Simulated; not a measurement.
## Fe: which magnetic order is lowest

Aim: find out whether Fe carries moments, and which collinear order costs least.

Main program and level: unnamed code; PBEsol; plane-wave spin-polarised DFT, collinear, PAW, self-consistent single point; PAW set soft_1.

The database entry behind the starting cell differs from later determinations by our own check (an axis about 0.7 % long against later determinations), so it need not match the best structure at ambient conditions.

## Step 1: The starting structure

The structure is cubic, space group Im-3m (No. 229). Conventional cell: a = 2.886 Å, b = 2.886 Å, c = 2.886 Å, α = 90.00°, β = 90.00°, γ = 90.00°. Nearest to Fe lie 8 Fe at 2.50 Å.

## Step 2: Order 1, typed as ferro +

The first start has every moment pointing the same way.

Input file input.yaml:

```yaml
crystal:
  lattice:
    - [-1.443, 1.443, 1.443]
    - [1.443, -1.443, 1.443]
    - [1.443, 1.443, -1.443]
  atoms:
    - { symbol: Fe, position: [0.0, 0.0, 0.0], spin: 2.8 }
magnetization:
  spin_polarized: true
kpoints:
  mp_grid: { grid: [20, 20, 20] }
hamiltonian:
  xc: pbesol
  pseudopotentials: { kind: paw, paw: { folder: soft_1 }, xc_functional: pbe }
scf:
  occupations: { method: fermi_dirac, width: 0.1 }
  lower_state_search: "off"
checkpoint:
  write: ground.run
  compress: false
  write_wavefunctions: false
  write_every: 100000
```

The run is started by

```
dft run input.yaml --threads 4 --pin off --max-ram 8192MiB --backend cpu --events-out ev --progress --plain --runs-dir out
```

Numbers of over 12 decimals in the logs are rounded to 6 here.

Log:

```text
Engine: dft, aarch64-unknown-linux-gnu
Pseudopotentials: kind: paw
Pseudopotential: Fe, paw, valence charge 16, recommended cutoff 420 eV (normal), soft_1/Fe.paw
Functional definition: PBEsol
  exchange = pbesol_x
  correlation = pbesol_c
Crystal: 1 atoms, lattice volume = 12.019 Å³
Basis set: ecut = 420 eV, 225 PW (Γ)
Bands: 14, of which v1, the nominal top of the filled ones, is band 8 counted from 1 (7 counted from 0)
Symmetry: 48 space group operations
Space group: Im-3m (ITA 229), of the structure as read, at distance tolerance 2.3e-5 Å
Magnetic group: BNS 229.140 (UNI 1642), of the structure as read, at distance tolerance 2.3e-5 Å
k-points: 256 of 8000
Non-local potential: Fe, projectors of the file, l = 0: 3, l = 1: 2, l = 2: 3, l = 3: 1
PAW form: soft (Blöchl's): semilocal exchange-correlation on the pseudo side does not see the compensation charge
PAW frozen core: Fe, regenerated for the run's functional, and the local potential with it (the file was generated under x = pbe(κ = 0.804, μ = 0.219515), c = pbe(β = 0.066725))
PAW one-centre angular grid: Fe, 590 points (default); XC on 64 Gauss nodes
Initial density: superposition of atomic densities (chi_scale 0.1, normalization cell)
Starting moments: Σ|m| = 2.8 μB on 1 of 1 site
Initial wavefunctions: pseudopotential atomic-orbital guess
Functional: x = pbesol(κ = 0.804, μ = 0.123457), c = pbesol(β = 0.046)
iter 1 solved again at ethr=2.21e-3 eV; its pass at ethr=3.10e-3 eV (dr2=3.54e-1 eV) is discarded
SCF iter   1: F=—  HF=-4448.683158 eV  |F-HF|=—  |Δ(HF+E_count)|=         —  Δρ=6.06e-2 (↑6.06e-2 ↓3.12e-2)  dr2=3.56e-1  dr2_m=1.33e-1  M=2.368 μB ∫|m|=2.390 μB  β_m=0.30  ethr=2.21e-3  ⟨swp⟩=1.0  Hψ=45024  notcnv=0
preconditioner: auto → none  [metal: Δε(μ)=0.007 eV  Ē_g=14.305 eV  σ=0.100 eV  W_gap=0.02  n_scr=0 (ndim 8)  ℏωp=30.3 eV  f_vac=0.000  D(μ)=1.10/eV (n_scr^D=12)]
SCF iter   2: F=—  HF=-4448.702442 eV  |F-HF|=—  |Δ(HF+E_count)|=   1.93e-2  Δρ=2.30e-2 (↑1.53e-2 ↓2.30e-2)  dr2=7.04e-3  dr2_m=3.69e-2  M=2.412 μB ∫|m|=2.445 μB  β_m=0.30  ethr=2.21e-3  ⟨swp⟩=2.5  Hψ=11905  notcnv=0
SCF iter   3: F=—  HF=-4448.738645 eV  |F-HF|=—  |Δ(HF+E_count)|=   3.62e-2  Δρ=1.72e-2 (↑1.72e-2 ↓1.68e-2)  dr2=6.82e-3  dr2_m=2.82e-2  M=2.369 μB ∫|m|=2.419 μB  β_m=0.30  ethr=4.40e-5  ⟨swp⟩=2.2  Hψ=15918  notcnv=0  defer=72
SCF iter   4: F=—  HF=-4448.760140 eV  |F-HF|=—  |Δ(HF+E_count)|=   2.15e-2  Δρ=1.27e-2 (↑1.11e-2 ↓1.27e-2)  dr2=2.82e-3  dr2_m=1.49e-2  M=2.358 μB ∫|m|=2.420 μB  β_m=0.30  ethr=4.26e-5  ⟨swp⟩=2.0  Hψ=11834  notcnv=0  defer=74
SCF iter   5: F=—  HF=-4448.773842 eV  |F-HF|=—  |Δ(HF+E_count)|=   1.37e-2  Δρ=9.65e-3 (↑9.14e-3 ↓9.65e-3)  dr2=1.20e-4  dr2_m=9.69e-3  M=2.338 μB ∫|m|=2.411 μB  β_m=0.30  ethr=1.77e-5  ⟨swp⟩=1.5  Hψ=7471  notcnv=0  defer=74
SCF iter   6: F=—  HF=-4448.782134 eV  |F-HF|=—  |Δ(HF+E_count)|=   8.29e-3  Δρ=7.51e-3 (↑7.09e-3 ↓7.51e-3)  dr2=1.11e-4  dr2_m=5.84e-3  M=2.326 μB ∫|m|=2.408 μB  β_m=0.30  ethr=7.49e-7  ⟨swp⟩=2.0  Hψ=11220  notcnv=0  defer=74
SCF iter   7: F=—  HF=-4448.786811 eV  |F-HF|=—  |Δ(HF+E_count)|=   4.68e-3  Δρ=5.84e-3 (↑5.84e-3 ↓5.84e-3)  dr2=9.37e-6  dr2_m=3.75e-3  M=2.315 μB ∫|m|=2.403 μB  β_m=0.30  ethr=6.94e-7  ⟨swp⟩=2.1  Hψ=10613  notcnv=0  defer=74
Mixer restart at iter 7: flushing history
spin-set hold released at iteration 7 (site moments contracting): the magnetisation degrees of freedom join the quasi-Newton model from the next iteration; the mixer history was flushed
SCF iter   8: F=—  HF=-4448.789554 eV  |F-HF|=—  |Δ(HF+E_count)|=   2.74e-3  Δρ=4.64e-3 (↑4.52e-3 ↓4.64e-3)  dr2=3.93e-6  dr2_m=2.31e-3  M=2.307 μB ∫|m|=2.401 μB  β_m=0.65  ethr=5.85e-8  ⟨swp⟩=2.0  Hψ=11276  notcnv=0  defer=74
SCF iter   9: F=—  HF=-4448.793490 eV  |F-HF|=—  |Δ(HF+E_count)|=   3.94e-3  Δρ=1.38e-3 (↑1.38e-3 ↓5.19e-4)  dr2=1.23e-4  dr2_m=7.80e-5  M=2.278 μB ∫|m|=2.388 μB  β_m=0.82  ethr=2.45e-8  ⟨swp⟩=3.5  Hψ=15855  notcnv=0  defer=74
SCF iter  10: F=—  HF=-4448.793600 eV  |F-HF|=—  |Δ(HF+E_count)|=   1.10e-4  Δρ=1.18e-3 (↑1.18e-3 ↓1.09e-3)  dr2=4.18e-4  dr2_m=1.28e-6  M=2.278 μB ∫|m|=2.388 μB  β_m=0.64  ethr=2.45e-8  ⟨swp⟩=3.1  Hψ=13751  notcnv=0  defer=74
SCF iter  11: F=—  HF=-4448.793504 eV  |F-HF|=—  |Δ(HF+E_count)|=   9.64e-5  Δρ=3.32e-4 (↑3.32e-4 ↓1.79e-4)  dr2=1.99e-6  dr2_m=7.14e-6  M=2.273 μB ∫|m|=2.385 μB  β_m=0.82  ethr=2.45e-8  ⟨swp⟩=2.5  Hψ=12215  notcnv=0  defer=75
SCF iter  12: F=—  HF=-4448.793507 eV  |F-HF|=—  |Δ(HF+E_count)|=   3.13e-6  Δρ=1.04e-4 (↑1.04e-4 ↓6.63e-5)  dr2=1.69e-7  dr2_m=7.69e-7  M=2.273 μB ∫|m|=2.383 μB  β_m=0.91  ethr=1.24e-8  ⟨swp⟩=2.3  Hψ=9684  notcnv=0  defer=75
iter 13 met the thresholds in force, and the SCF goes on: an eigenvalue changes by 0.52 meV, over its tolerance of 0.50 meV (output.eigenvalues, Limitations)
SCF iter  13: F=-4448.793508 eV  HF=-4448.793508 eV  |F-HF|=8.21e-9  |Δ(HF+E_count)|=   7.57e-7  Δρ=8.03e-6 (↑8.03e-6 ↓4.25e-6)  dr2=8.45e-9  dr2_m=1.60e-9  M=2.272 μB ∫|m|=2.383 μB  β_m=0.96  ethr=6.25e-10  ⟨swp⟩=2.8  Hψ=14182  notcnv=0
SCF iter  14: F=-4448.793508 eV  HF=-4448.793508 eV  |F-HF|=4.46e-11  |Δ(HF+E_count)|=  5.23e-10  Δρ=6.91e-7 (↑6.91e-7 ↓3.33e-7)  dr2=3.72e-11  dr2_m=1.88e-11  M=2.273 μB ∫|m|=2.383 μB  ethr=5.28e-11  ⟨swp⟩=1.0  Hψ=18908  notcnv=0
SCF 1 converged in 14 iterations: F = -4448.793508 eV  dr2 = 3.72e-11
  greatest PAW one-centre occupation: 1.001 electrons in one spin orbital (limit 2), on the Fe atom at site 0 (counted from 0), in its partial waves of l = 1
SCF converged after 14 iterations
an eigenvalue changed by more than its tolerance at an iteration that met the thresholds in force, so the SCF went on 1 time: the last check found none over its tolerance
Magnetization: 2.2725 μB (9.1363 up, 6.8637 down)
Absolute magnetization: 2.3827 μB (∫|ρ↑−ρ↓|, with the PAW one-centre terms)
Spin contamination: 0.0380 ħ² per cell (⟨S²⟩ above its minimum at these occupations)
Per-site moments (μB) at R_I (Å): [(2.316805, 1.030982)]
Free energy (F): -4448.793508 eV
Harris-Foulkes:  -4448.793508 eV  (|F-HF|=4.46e-11)
Internal energy: -4448.760615 eV  (E = F + TS)
E sigma→0 (E₀):  -4448.777061 eV
Entropy (-TS):   -0.032893 eV (-32.893 meV/atom)
Fermi energy:    17.011913 eV
--- Per-component energies (eV) ---
  E_band       = -232.724704
  E_kinetic    = 329.081581
  E_local      = -2181.791849  (includes V_loc(G=0)·N_el)
  E_nonlocal   = 290.899430
  E_hartree    = 896.817922
  E_xc         = -109.371329
  E_vxc        = -141.045853  (∫ρ·V_xc dr)
  E_paw        = -1350.364616  (= ΣΔE_a)
  E_vpaw       = -323.502493  (= ΣTr[D̂ρ^β])
  E_aug_tail   = -0.000994  (compensation charges beyond the density's cutoff)
  E_ewald      = -2324.209962
  E_core_change = 0.179202  (= ΣΔE_core)
  E_smearing   = -0.032893  (= −TS)
  E_closure    = 0.000000  (closes the sum)
  Σ components = -4448.793508   (vs F -4448.793508, Δ=0.00e0)
```

Elapsed: 2.5 s, on 4 threads of Arm Neoverse V1, shared host; peak memory 0.26 GiB.

The column dr2 measures how far the density is from self-consistency, as an energy; F and HF (Harris–Foulkes) agree once it is small.

Site moment by atom:

```
atom  site moment (μB)
 Fe1              2.32
```

The run ends ferromagnetic, with moments up to 2.32 μB.

## Step 3: Start 2: antiferro q=(1/2,1/2,1/2) +−

Wavevectors q are in fractions of the reciprocal vectors of the first cell as typed.

Opposed moments come next; the k mesh has the same density, so that energies compare.

The cell is doubled to 2 atoms to hold this order.

input.yaml, the sections that differ from step 2:

```yaml
crystal:
  lattice:
    - [-2.886, 2.886, 2.886]
    - [0.0, 0.0, 2.886]
    - [0.0, 2.886, 0.0]
  atoms:
    - { symbol: Fe, position: [0.0, 0.0, 0.0], spin: 2.8 }
    - { symbol: Fe, position: [0.5, 0.0, 0.0], spin: -2.8 }
kpoints:
  mp_grid: { grid: [10, 20, 20] }
# magnetization, hamiltonian, scf, checkpoint: as in step 2
```

Log:

```text
[...]
Crystal: 2 atoms, lattice volume = 24.037 Å³
Basis set: ecut = 420 eV, 461 PW (Γ)
Bands: 23, of which v1, the nominal top of the filled ones, is band 16 counted from 1 (15 counted from 0)
Symmetry: 48 space group operations
[...]
k-points: 146 of 4000
[...]
Starting moments: Σ|m| = 5.6 μB on 2 of 2 sites
Starting magnetic order: antiferromagnet; a translation exchanges its spin sublattices: spin-degenerate at every k-point
[...]
SCF iter  20: F=-8896.733531 eV  HF=-8896.733531 eV  |F-HF|=1.28e-8  |Δ(HF+E_count)|=   1.44e-6  Δρ=1.23e-5 (↑1.23e-5 ↓1.23e-5)  dr2=1.25e-8  dr2_m=2.52e-8  M=0.000 μB ∫|m|=3.719 μB  ethr=3.13e-10  ⟨swp⟩=3.0  Hψ=8052  notcnv=0
SCF 1 converged in 20 iterations: F = -8896.733531 eV  dr2 = 1.25e-8
[...]
SCF converged after 20 iterations
Magnetization: 0.0000 μB (16.0000 up, 16.0000 down)
Absolute magnetization: 3.7190 μB (∫|ρ↑−ρ↓|, with the PAW one-centre terms)
[...]
Per-site moments (μB) at R_I (Å): [(1.792761, 1.030982), (-1.792761, 1.030982)]
Free energy (F): -8896.733531 eV
[...]
Internal energy: -8896.549605 eV  (E = F + TS)
E sigma→0 (E₀):  -8896.641568 eV
Entropy (-TS):   -0.183926 eV (-91.963 meV/atom)
Fermi energy:    17.326977 eV
[...]
```

The job ended after 2.9 s (4 threads; peak memory 0.34 GiB).

Site moment by atom:

```
atom  site moment (μB)
 Fe1              1.79
 Fe2             -1.79
```

The run ends antiferromagnetic, with moments up to 1.79 μB, 427 meV an atom above the first run in free energy.

## Step 4: Run 3 (antiferro q=(0,0,1/2) +−)

The density is converged from the given moments; the state reached depends on that start.

This order needs a doubled cell of 2 atoms.

This run holds the same structure in another cell (a 4.999 → 2.499 Å, b 2.886 → 2.499 Å, c 2.886 → 4.999 Å, α 90.0 → 109.5°, β 54.7 → 109.5°, γ 54.7 → 109.5°).

input.yaml, the sections that differ from step 3:

```yaml
crystal:
  lattice:
    - [-1.443, 1.443, 1.443]
    - [1.443, -1.443, 1.443]
    - [2.886, 2.886, -2.886]
  atoms:
    - { symbol: Fe, position: [0.0, 0.0, 0.0], spin: 2.8 }
    - { symbol: Fe, position: [0.0, 0.0, 0.5], spin: -2.8 }
kpoints:
  mp_grid: { grid: [20, 20, 10] }
# magnetization, hamiltonian, scf, checkpoint: as in step 3
```

Log:

```text
[...]
Crystal: 2 atoms, lattice volume = 24.037 Å³
Basis set: ecut = 420 eV, 459 PW (Γ)
Bands: 23, of which v1, the nominal top of the filled ones, is band 16 counted from 1 (15 counted from 0)
Symmetry: 8 space group operations
[...]
k-points: 616 of 4000
[...]
Starting moments: Σ|m| = 5.6 μB on 2 of 2 sites
[...]
SCF iter  17: F=-8897.170668 eV  HF=-8897.170668 eV  |F-HF|=1.18e-9  |Δ(HF+E_count)|=   1.42e-7  Δρ=3.82e-6 (↑3.82e-6 ↓3.82e-6)  dr2=3.70e-9  dr2_m=1.87e-9  M=0.000 μB ∫|m|=4.340 μB  ethr=3.13e-10  ⟨swp⟩=1.0  Hψ=42143  notcnv=0
SCF 1 converged in 17 iterations: F = -8897.170668 eV  dr2 = 3.70e-9
[...]
SCF converged after 17 iterations
Magnetization: 0.0000 μB (16.0000 up, 16.0000 down)
Absolute magnetization: 4.3398 μB (∫|ρ↑−ρ↓|, with the PAW one-centre terms)
[...]
Per-site moments (μB) at R_I (Å): [(2.102266, 1.030982), (-2.102266, 1.030982)]
Free energy (F): -8897.170668 eV
[...]
Internal energy: -8897.064479 eV  (E = F + TS)
E sigma→0 (E₀):  -8897.117573 eV
Entropy (-TS):   -0.106189 eV (-53.095 meV/atom)
Fermi energy:    17.331090 eV
[...]
```

It took 8.8 s on 4 threads; peak memory 0.59 GiB; 34 s of CPU time.

Site moment by atom:

```
atom  site moment (μB)
 Fe1              2.10
 Fe2             -2.10
```

The run ends antiferromagnetic, with moments up to 2.10 μB, 208 meV an atom above the first run in free energy.

## Step 5: Ranking

Lowest of the starts tried; no proof of the ground state. Ranking, by row:

```
                 typed order        final state  order kept  energy over the lowest (meV an atom)  energy (meV a magnetic atom)  largest moment (μB)  net moment (μB a cell)  atoms
                     ferro +      ferromagnetic         yes                                     0                             0                2.317                   2.273      1
    antiferro q=(0,0,1/2) +-  antiferromagnetic         yes                                 208.2                         208.2                2.102                       0      2
antiferro q=(1/2,1/2,1/2) +-  antiferromagnetic         yes                                 426.7                         426.7                1.793                       0      2
```

## Step 6: Do the couplings give these energies?

Couplings from a run on the lowest state (constrained moments), the nearest shells, then any above a tenth of the largest J:

```
 pair  distance (Å)  mean J (meV)  range within the shell (meV)
Fe–Fe          2.50          9.23                             0
Fe–Fe          2.89          12.8                             0
Fe–Fe          4.08        -0.329                             0
Fe–Fe          4.79         -2.11                             0
Fe–Fe          5.00         0.698                             0
Fe–Fe          5.77         0.103                             0
Fe–Fe          6.29       -0.0762                             0
Fe–Fe          6.45         0.109                             0
Fe–Fe          7.50         0.694                           1.5
```

With E = −Σ J e·e over ordered pairs, summed pair by pair out to 10.31 Å, the orders cost (meV a magnetic atom):

```
                 typed order  self-consistent  from the couplings
                     ferro +              0.0                 0.0
    antiferro q=(0,0,1/2) +-            208.2               142.4
antiferro q=(1/2,1/2,1/2) +-            426.7                92.4
```

## Step 7: Summary of results

| Item | Value |
| --- | --- |
| lowest state found | ferromagnetic (typed ferro +) |
| largest site moment in that state | 2.32 μB |
| net moment a cell in that state | 2.27 μB |
| next state | antiferromagnetic, 208 meV a magnetic atom higher |

Of the runs that finished, the ferromagnetic state from the start «ferro +» lies lowest, with moments up to 2.32 μB, 208 meV a magnetic atom below the next, an antiferromagnetic state. The couplings rank the orders otherwise than the self-consistent runs; why was not tested.

To bear in mind: Only free energies at a smearing of 0.1 eV are compared; with states at the Fermi level the differences shift at zero width. Only 3 distinct end states were reached, which is no proof of the ground state: further patterns and wavevectors are not in the ranking. The cell is a database entry; whether it is the phase that this substance takes at low temperature was not checked, so the results belong to this structure alone. The program's own search for lower states was off in the run that this rests on.

[Logs and program files are shortened in this print: banners, set-up blocks, solver, clock and traceback lines can be left out without a mark of their own.]

[Logs are printed without paths, hosts, clocks, repeated set-up lines and the standing remarks that a program may print on its own settings, such as how far it seeks lower states.]

[Hosts, paths, dates, database ids (printed as entryN), source tags and the programs' standing remarks are cut or masked in the printed files.]

[Where a cell is said to come from a database of computed structures, the database is the Materials Project.]
